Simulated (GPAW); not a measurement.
Two runs on BaTiO3 (P4mm).

The database entry behind the starting cell differs from later determinations by our own check (c/a about 0.6 % short), so it need not match the best structure at ambient conditions.

It takes space group P4mm (No. 99, tetragonal). The conventional cell has a = 4.000 Å, b = 4.000 Å, c = 4.018 Å, α = 90.00°, β = 90.00°, γ = 90.00°. Ba has 12 O at 2.79 to 2.88 Å nearest. Nearest to Ti lie 6 O at 1.89 to 2.13 Å. Nearest to O lie 2 Ti at 1.89 to 2.13 Å and 4 Ba at 2.83 Å. Nearest to O lie 2 Ti at 2.00 Å and 4 Ba at 2.79 to 2.88 Å. Farther neighbours and most contacts between anions are not listed.

```xyz
5
Lattice="3.9998 0.0000 0.0000 0.0000 3.9998 0.0000 0.0000 0.0000 4.0180" Properties=species:S:1:pos:R:3 pbc="T T T"
Ba    0.0000    0.0000    0.0000
Ti    1.9999    1.9999    1.9688
O     1.9999    1.9999    0.0763
O     1.9999    0.0000    2.0773
O     0.0000    1.9999    2.0773
```

The cell and positions come from the Crystallography Open Database and are kept as given unless a step says otherwise. Spin-orbit coupling is left out unless a run names it.

The first (GPAW, G0W0 on PBE, PAW, 4×4×4 mesh, 352 bands, screening to 180 eV, Godby-Needs plasmon pole) moved the gap on the mesh from 1.81 eV to 3.62 eV.

What gap does the second give (GPAW, one-shot PBE0 on PBE, PAW, 4×4×4 mesh, static)?

4.90 eV, that is +1.28 eV from the first. A hybrid holds a fixed share of exchange, and no screening is computed.

The 4×4×4 mesh is coarse for this cell, which bears on the long-range parts of exchange and screening.

Measured cost of this study's runs, whether or not they are used above (GPAW, BaTiO3, 5 atoms, cutoff 600 eV), all on 4 MPI ranks of Intel Xeon Platinum 8259CL at 2.50GHz (Skylake/Cascade Lake), shared host:

| run | level | k-mesh | bands | screening cutoff | frequencies | wall time |
| --- | --- | --- | --- | --- | --- | --- |
| SCF | PBE | 6×6×6 | – | – | – | 33 s |
| states at fixed density | PBE | 4×4×4 | 768 | – | – | 96 s |
| G0W0 | PBE | 4×4×4 | 352 | 180 eV | plasmon pole | 14 min |
| hybrid levels | PBE0 on PBE | 4×4×4 | – | – | – | 10 s |

Each time is that of one step. Some steps read the files of earlier runs, which need not all be listed here.

[Paths, hosts, dates, memory and timing lines, banners, echoed tables and standing remarks are left out of the program output.]

[Logs are printed without paths, hosts, clocks, repeated set-up lines and the standing remarks that a program may print on its own settings, such as how far it seeks lower states.]

[Runs of the session that timed out or met a known fault of the program may be left out.]

[Hosts, paths, dates, database ids (printed as entryN), source tags and the programs' standing remarks are cut or masked in the printed files.]
